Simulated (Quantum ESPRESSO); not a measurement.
# ZrS2 (P-3m1): modes at Γ and the response to a field

Which modes does ZrS2 (P-3m1) have at the zone centre?

Main program and level: Quantum ESPRESSO 7.5; DFT LDA, scalar-relativistic, plane waves, PseudoDojo norm-conserving pseudopotentials.

**What experiment says.**

For ZrS2, trigonal layered 1T (bulk crystal), “High temperature equilibrium of 3D and 2D chalcogenide perovskites” (2022, arxiv:2212.01429) quotes earlier work: lattice constant a 3.663 Å [Literature value quoted for comparison; measurement temperature not given]; lattice constant c 5.821 Å [Literature value quoted for comparison; measurement temperature not given].

“Stress-Tuned Optical Transitions in Layered 1T-MX2 (M= Hf, Zr, Sn; X= S, Se) Crystals” (2022, arxiv:2210.12074) quotes from earlier work for ZrS2, 1T octahedral layered (bulk crystal): band gap (fundamental indirect gap, quoted from earlier experiment) 1.68 eV [Literature value; other experiments cited in the same table give 1.70 and 1.78 eV.].

For ZrS2, 1T trigonal (phase I) (commercial powder at ambient conditions), “Deviatoric stress-induced metallization, layer reconstruction and collapse of van der Waals bonded zirconium disulfide” (2024, pmc:11193816) gives, by Raman scattering, 532 nm: Raman mode (Eg in-plane) 248.8 cm⁻¹; Raman mode (A1g out-of-plane) 332.7 cm⁻¹ [Overlaps with a broad neighbouring peak at 312.7 cm-1].

## 1. Starting point

The structure is trigonal, space group P-3m1 (No. 164). The conventional cell has a = 3.691 Å, b = 3.691 Å, c = 6.041 Å, α = 90.00°, β = 90.00°, γ = 120.00°. Nearest to Zr lie 6 S at 2.57 Å. S has 3 Zr at 2.57 Å nearest. Farther neighbours and most contacts between anions are not listed.

## 2. A probe with smearing

A cheap run with smearing and empty bands tells whether the crystal has a gap, which decides between fixed occupations and smearing later on.

File probe.in:

```
&CONTROL
  calculation = 'scf'
  prefix      = 'x'
  outdir      = './tmp'
  pseudo_dir  = './pseudo'
  tprnfor     = .true.
  tstress     = .true.
  verbosity   = 'high'
/
&SYSTEM
  ibrav       = 4
  celldm(1)   = 6.97570204
  celldm(3)   = 1.63653507
  nat         = 3
  ntyp        = 2
  ecutwfc     = 58.0
  occupations = 'smearing'
  smearing    = 'gaussian'
  degauss     = 0.01
/
&ELECTRONS
  conv_thr         = 1.0d-07
  mixing_beta      = 0.7
  electron_maxstep = 100
/
ATOMIC_SPECIES
 Zr     91.2240  Zr.upf
 S      32.0600  S.upf
ATOMIC_POSITIONS crystal
 Zr     0.000000000   0.000000000   0.000000000
 S      0.666666670   0.333333330   0.762090030
 S      0.333333330   0.666666670   0.237909970
K_POINTS automatic
 6 6 4 0 0 0
```

Launch:

```bash
> OMP_NUM_THREADS=1 mpirun -n 4 pw.x -nk 4 -in probe.in > probe.out
```

The program printed:

```text
[banners, grids, parts of the stress and lines that vanish by symmetry left out]
Program PWSCF v.7.5
     bravais-lattice index     =            4
     lattice parameter (alat)  =       6.9757  a.u.
[...]
kinetic-energy cutoff     =      58.0000  Ry
     charge density cutoff     =     232.0000  Ry
     scf convergence threshold =      1.0E-07
[...]
Exchange-correlation= SLA  PW   NOGX NOGC
                           (   1   4   0   0   0   0   0)
[...]
12 Sym. Ops., with inversion, found
[...]
(     0          1          0      )
                  (     0          0          1      )
[...]
(  0.0000000  1.0000000  0.0000000 )
                  (  0.0000000  0.0000000  1.0000000 )
[...]
(    -1         -1          0      )
                  (     0          0         -1      )
[...]
(    -1          0          0      )
                  (     0          0          1      )
[...]
( -0.8660254 -0.5000000  0.0000000 )
                  (  0.0000000  0.0000000  1.0000000 )
[...]
number of k points=    24  Gaussian smearing, width (Ry)=  0.0100
[...]
End of self-consistent calculation
[...]
the Fermi energy is     6.7103 ev
!    total energy              =    -145.94237730 Ry
[...]
convergence has been achieved in  10 iterations
[...]
atom    1 type  1   force =    -0.00000000    0.00000000    0.00000000
     atom    2 type  2   force =    -0.00000000   -0.00000000    0.01167197
     atom    3 type  2   force =    -0.00000000   -0.00000000   -0.01167197
[...]
Total force =     0.016507     Total SCF correction =     0.000117
[...]
total   stress  (Ry/bohr**3)                   (kbar)     P=      -46.08
[...]
XML data file, charge density, pseudopotentials, collected wavefunctions

   JOB DONE.
```

The job ended after 6.8 s (4 MPI ranks of Arm Neoverse V2, shared host).

Read from the output:

```yaml
volume_per_atom: 23.76 Å³
pressure: -4.608 GPa
gap_on_the_k_mesh: 0.9483 eV
```

A gap of 0.95 eV opens on this mesh, so the crystal is taken as an insulator; the start stands at -4.6 GPa.

## 3. Relaxing the cell and atoms

Frequencies change by per cents with a per cent of volume, so the structure is first brought to rest at this level of theory.

File relax.in:

```
&CONTROL
  calculation   = 'vc-relax'
  prefix        = 'x'
  outdir        = './tmp'
  pseudo_dir    = './pseudo'
  tprnfor       = .true.
  tstress       = .true.
  forc_conv_thr = 2.0d-05
  etot_conv_thr = 1.0d-07
  nstep         = 40
/
&SYSTEM
  ibrav       = 4
  celldm(1)   = 6.97570204
  celldm(3)   = 1.63653507
  nat         = 3
  ntyp        = 2
  ecutwfc     = 58.0
  occupations = 'fixed'
  nbnd        = 14
/
&ELECTRONS
  conv_thr         = 1.0d-11
  mixing_beta      = 0.7
  electron_maxstep = 100
/
&IONS
/
&CELL
  press_conv_thr = 0.2
/
ATOMIC_SPECIES
 Zr     91.2240  Zr.upf
 S      32.0600  S.upf
ATOMIC_POSITIONS crystal
 Zr     0.000000000   0.000000000   0.000000000
 S      0.666666670   0.333333330   0.762090030
 S      0.333333330   0.666666670   0.237909970
K_POINTS automatic
 9 9 4 0 0 0
```

Launch:

```bash
> OMP_NUM_THREADS=1 mpirun -n 4 pw.x -nk 4 -in relax.in > relax.out
```

The program printed:

```text
[banners, grids, parts of the stress and lines that vanish by symmetry left out]
[banner, memory and clock lines left out]
Program PWSCF v.7.5

[...]
kinetic-energy cutoff     =      58.0000  Ry
     charge density cutoff     =     232.0000  Ry
     scf convergence threshold =      1.0E-11
[...]
energy convergence thresh.=      1.0E-07
     force convergence thresh. =      2.0E-05
     press convergence thresh. =      2.0E-01
     Exchange-correlation= SLA  PW   NOGX NOGC
                           (   1   4   0   0   0   0   0)
[...]
12 Sym. Ops., with inversion, found
[...]
number of k points=    43
[...]
End of self-consistent calculation
[...]
highest occupied, lowest unoccupied level (ev):     6.2736    7.2085
!    total energy              =    -145.94306318 Ry
[...]
convergence has been achieved in  15 iterations
[...]
atom    1 type  1   force =    -0.00000000    0.00000000    0.00000000
     atom    2 type  2   force =    -0.00000000   -0.00000000    0.01129449
     atom    3 type  2   force =     0.00000000    0.00000000   -0.01129449
     Total force =     0.015973     Total SCF correction =     0.000003
[...]
total   stress  (Ry/bohr**3)                   (kbar)     P=      -46.65
[...]
number of bfgs steps    =   0
[...]
CELL_PARAMETERS (alat=  6.97570204)
[...]
ATOMIC_POSITIONS (crystal)
Zr              -0.0000000000        0.0000000000        0.0000000000
S                0.6666666700        0.3333333300        0.7630793877
S                0.3333333300        0.6666666700        0.2369206123
[...]
New effective cutoffs (rho, wfc):  235.48   59.04
[...]
End of self-consistent calculation
[...]
highest occupied, lowest unoccupied level (ev):     6.5514    7.4859
!    total energy              =    -145.94596639 Ry
[...]
convergence has been achieved in  12 iterations
[...]
atom    1 type  1   force =     0.00000000   -0.00000000    0.00000000
     atom    2 type  2   force =    -0.00000000    0.00000000   -0.00142628
     atom    3 type  2   force =     0.00000000   -0.00000000    0.00142628
     Total force =     0.002017     Total SCF correction =     0.000000
[...]
total   stress  (Ry/bohr**3)                   (kbar)     P=      -22.48
[...]
number of bfgs steps    =   1
[...]
CELL_PARAMETERS (alat=  6.97570204)
[...]
ATOMIC_POSITIONS (crystal)
Zr              -0.0000000000       -0.0000000000        0.0000000000
[...]
New effective cutoffs (rho, wfc):  239.56   60.11
[...]
End of self-consistent calculation
[...]
highest occupied, lowest unoccupied level (ev):     6.8186    7.7326
!    total energy              =    -145.94692576 Ry
[...]
convergence has been achieved in  11 iterations
[...]
atom    1 type  1   force =    -0.00000000    0.00000000    0.00000000
     atom    2 type  2   force =     0.00000000    0.00000000   -0.01115969
     atom    3 type  2   force =     0.00000000    0.00000000    0.01115969
     Total force =     0.015782     Total SCF correction =     0.000003
[...]
total   stress  (Ry/bohr**3)                   (kbar)     P=       -0.94
[...]
number of bfgs steps    =   2
[...]
CELL_PARAMETERS (alat=  6.97570204)
[...]
ATOMIC_POSITIONS (crystal)
[...]
total   stress  (Ry/bohr**3)                   (kbar)     P=       -0.46
[...]
number of bfgs steps    =  10
[...]
highest occupied, lowest unoccupied level (ev):     8.1917    8.6612
!    total energy              =    -145.94950965 Ry
[...]
convergence has been achieved in  10 iterations
[...]
Total force =     0.003278     Total SCF correction =     0.000002
[...]
total   stress  (Ry/bohr**3)                   (kbar)     P=       -1.15
[...]
number of bfgs steps    =  11
[...]
highest occupied, lowest unoccupied level (ev):     8.1340    8.6351
!    total energy              =    -145.94954181 Ry
[...]
convergence has been achieved in   8 iterations
[...]
Total force =     0.000244     Total SCF correction =     0.000006
[...]
total   stress  (Ry/bohr**3)                   (kbar)     P=       -0.29
[...]
number of bfgs steps    =  12
[...]
New effective cutoffs (rho, wfc):  262.68   66.20
[...]
highest occupied, lowest unoccupied level (ev):     8.1346    8.6365
!    total energy              =    -145.94954194 Ry
[...]
convergence has been achieved in   8 iterations
[...]
atom    2 type  2   force =    -0.00000000   -0.00000000    0.00001707
     atom    3 type  2   force =     0.00000000    0.00000000   -0.00001707
     Total force =     0.000024     Total SCF correction =     0.000000
[...]
total   stress  (Ry/bohr**3)                   (kbar)     P=       -0.04
[...]
number of bfgs steps    =  13
[...]
small trust_radius: resetting bfgs history
[...]
CELL_PARAMETERS (alat=  6.97570204)
[...]
ATOMIC_POSITIONS (crystal)
[...]
New effective cutoffs (rho, wfc):  262.69   66.20
[...]
End of self-consistent calculation
[...]
highest occupied, lowest unoccupied level (ev):     8.1349    8.6368
!    total energy              =    -145.94954194 Ry
[...]
convergence has been achieved in   7 iterations
[...]
atom    1 type  1   force =     0.00000000   -0.00000000    0.00000000
     atom    2 type  2   force =    -0.00000000   -0.00000000    0.00000281
     atom    3 type  2   force =     0.00000000    0.00000000   -0.00000281
     Total force =     0.000004     Total SCF correction =     0.000000
[...]
total   stress  (Ry/bohr**3)                   (kbar)     P=       -0.01
[...]
bfgs converged in  15 scf cycles and  14 bfgs steps
[...]
End of BFGS Geometry Optimization
     Final enthalpy           =    -145.9495419447 Ry
     File ./tmp/x.bfgs deleted, as requested
[...]
CELL_PARAMETERS (alat=  6.97570204)
[...]
ATOMIC_POSITIONS (crystal)
[...]
S                0.6666666700        0.3333333300        0.7429748116
S                0.3333333300        0.6666666700        0.2570251884
[...]
Final scf calculation at the relaxed structure.
[...]
kinetic-energy cutoff     =      58.0000  Ry
     charge density cutoff     =     232.0000  Ry
     scf convergence threshold =      1.0E-13
[...]
press convergence thresh. =      2.0E-01
     Exchange-correlation= SLA  PW   NOGX NOGC
                           (   1   4   0   0   0   0   0)
[...]
12 Sym. Ops., with inversion, found
[...]
number of k points=    43
[...]
End of self-consistent calculation
[...]
highest occupied, lowest unoccupied level (ev):     8.1349    8.6367
!    total energy              =    -145.94923019 Ry
[...]
convergence has been achieved in  18 iterations
[...]
atom    1 type  1   force =     0.00000000    0.00000000   -0.00000000
     atom    2 type  2   force =    -0.00000000   -0.00000000   -0.00000039
     atom    3 type  2   force =    -0.00000000    0.00000000    0.00000039
     Total force =     0.000001     Total SCF correction =     0.000000
[...]
total   stress  (Ry/bohr**3)                   (kbar)     P=       -1.34
[...]
XML data file, charge density, pseudopotentials, collected wavefunctions
```

Run time: 2.6 min. Hardware: 4 MPI ranks; 10 min of CPU time.

Step by step:

```
step  energy less that of the first step (eV)  largest force (eV/Å)  pressure (GPa)  volume (Å³)
   1                                   0.0000                0.2904           -4.67        71.29
   2                                  -0.0395                0.0367           -2.25        69.61
   3                                  -0.0526                0.2869           -0.09        68.06
   4                                  -0.0562                0.2751            0.10        67.71
   5                                  -0.0605                0.2272            0.10        67.36
   6                                  -0.0652                0.1506            0.03        66.88
   7                                  -0.0693                0.0447           -0.10        66.17
   8                                  -0.0717                0.0178           -0.18        65.60
   9                                  -0.0759                0.0810           -0.23        64.72
  10                                  -0.0813                0.1226           -0.19        63.65
  11                                  -0.0858                0.1169           -0.05        62.67
  12                                  -0.0877                0.0596           -0.11        63.04
  13                                  -0.0881                0.0044           -0.03        63.25
  14                                  -0.0881                0.0004            0.00        63.25
  15                                  -0.0881                0.0001            0.00        63.25
  16                                  -0.0839                0.0000           -0.13        63.25
```

```
conventional cell, symmetrised  before  after   change
                         a (Å)   3.691  3.595   -2.6 %
                         b (Å)   3.691  3.595   -2.6 %
                         c (Å)   6.041  5.650   -6.5 %
              volume (Å³/atom)   23.76  21.08  -11.3 %
```

The atoms that moved most (Å, as changes of fractional coordinates times the final cell):

```
atom     dx     dy      dz  length
  S3  0.000  0.000   0.108   0.108
  S2  0.000  0.000  -0.108   0.108
```

Final coordinates:

```cif
data_structure
_symmetry_space_group_name_H-M 'P 1'
_symmetry_Int_Tables_number 1
_cell_length_a 3.5951
_cell_length_b 3.5951
_cell_length_c 5.6504
_cell_angle_alpha 90.000
_cell_angle_beta 90.000
_cell_angle_gamma 120.000
_cell_volume 63.25
loop_
_atom_site_label
_atom_site_type_symbol
_atom_site_fract_x
_atom_site_fract_y
_atom_site_fract_z
_atom_site_occupancy
Zr1 Zr 0.00000 0.00000 0.00000 1
S2 S 0.66667 0.33333 0.74297 1
S3 S 0.33333 0.66667 0.25703 1
```

The last row of the table of steps is pw.x's closing run on a basis chosen anew for the final cell, so its energy can jump.

Read from the output:

- volume per atom: 21.08 Å³
- pressure: -0.134 GPa
- gap on the k-mesh: 0.5018 eV

The volume changes by -11.3 % from the cell with which this run began.

(Continued in part 2 of 4.)

[Host names and launcher messages were left out of these logs when they were recorded.]

[Logs are printed without paths, hosts, clocks, repeated set-up lines and the standing remarks that a program may print on its own settings, such as how far it seeks lower states.]

[Hosts, paths, dates, database ids (printed as entryN), source tags and the programs' standing remarks are cut or masked in the printed files.]
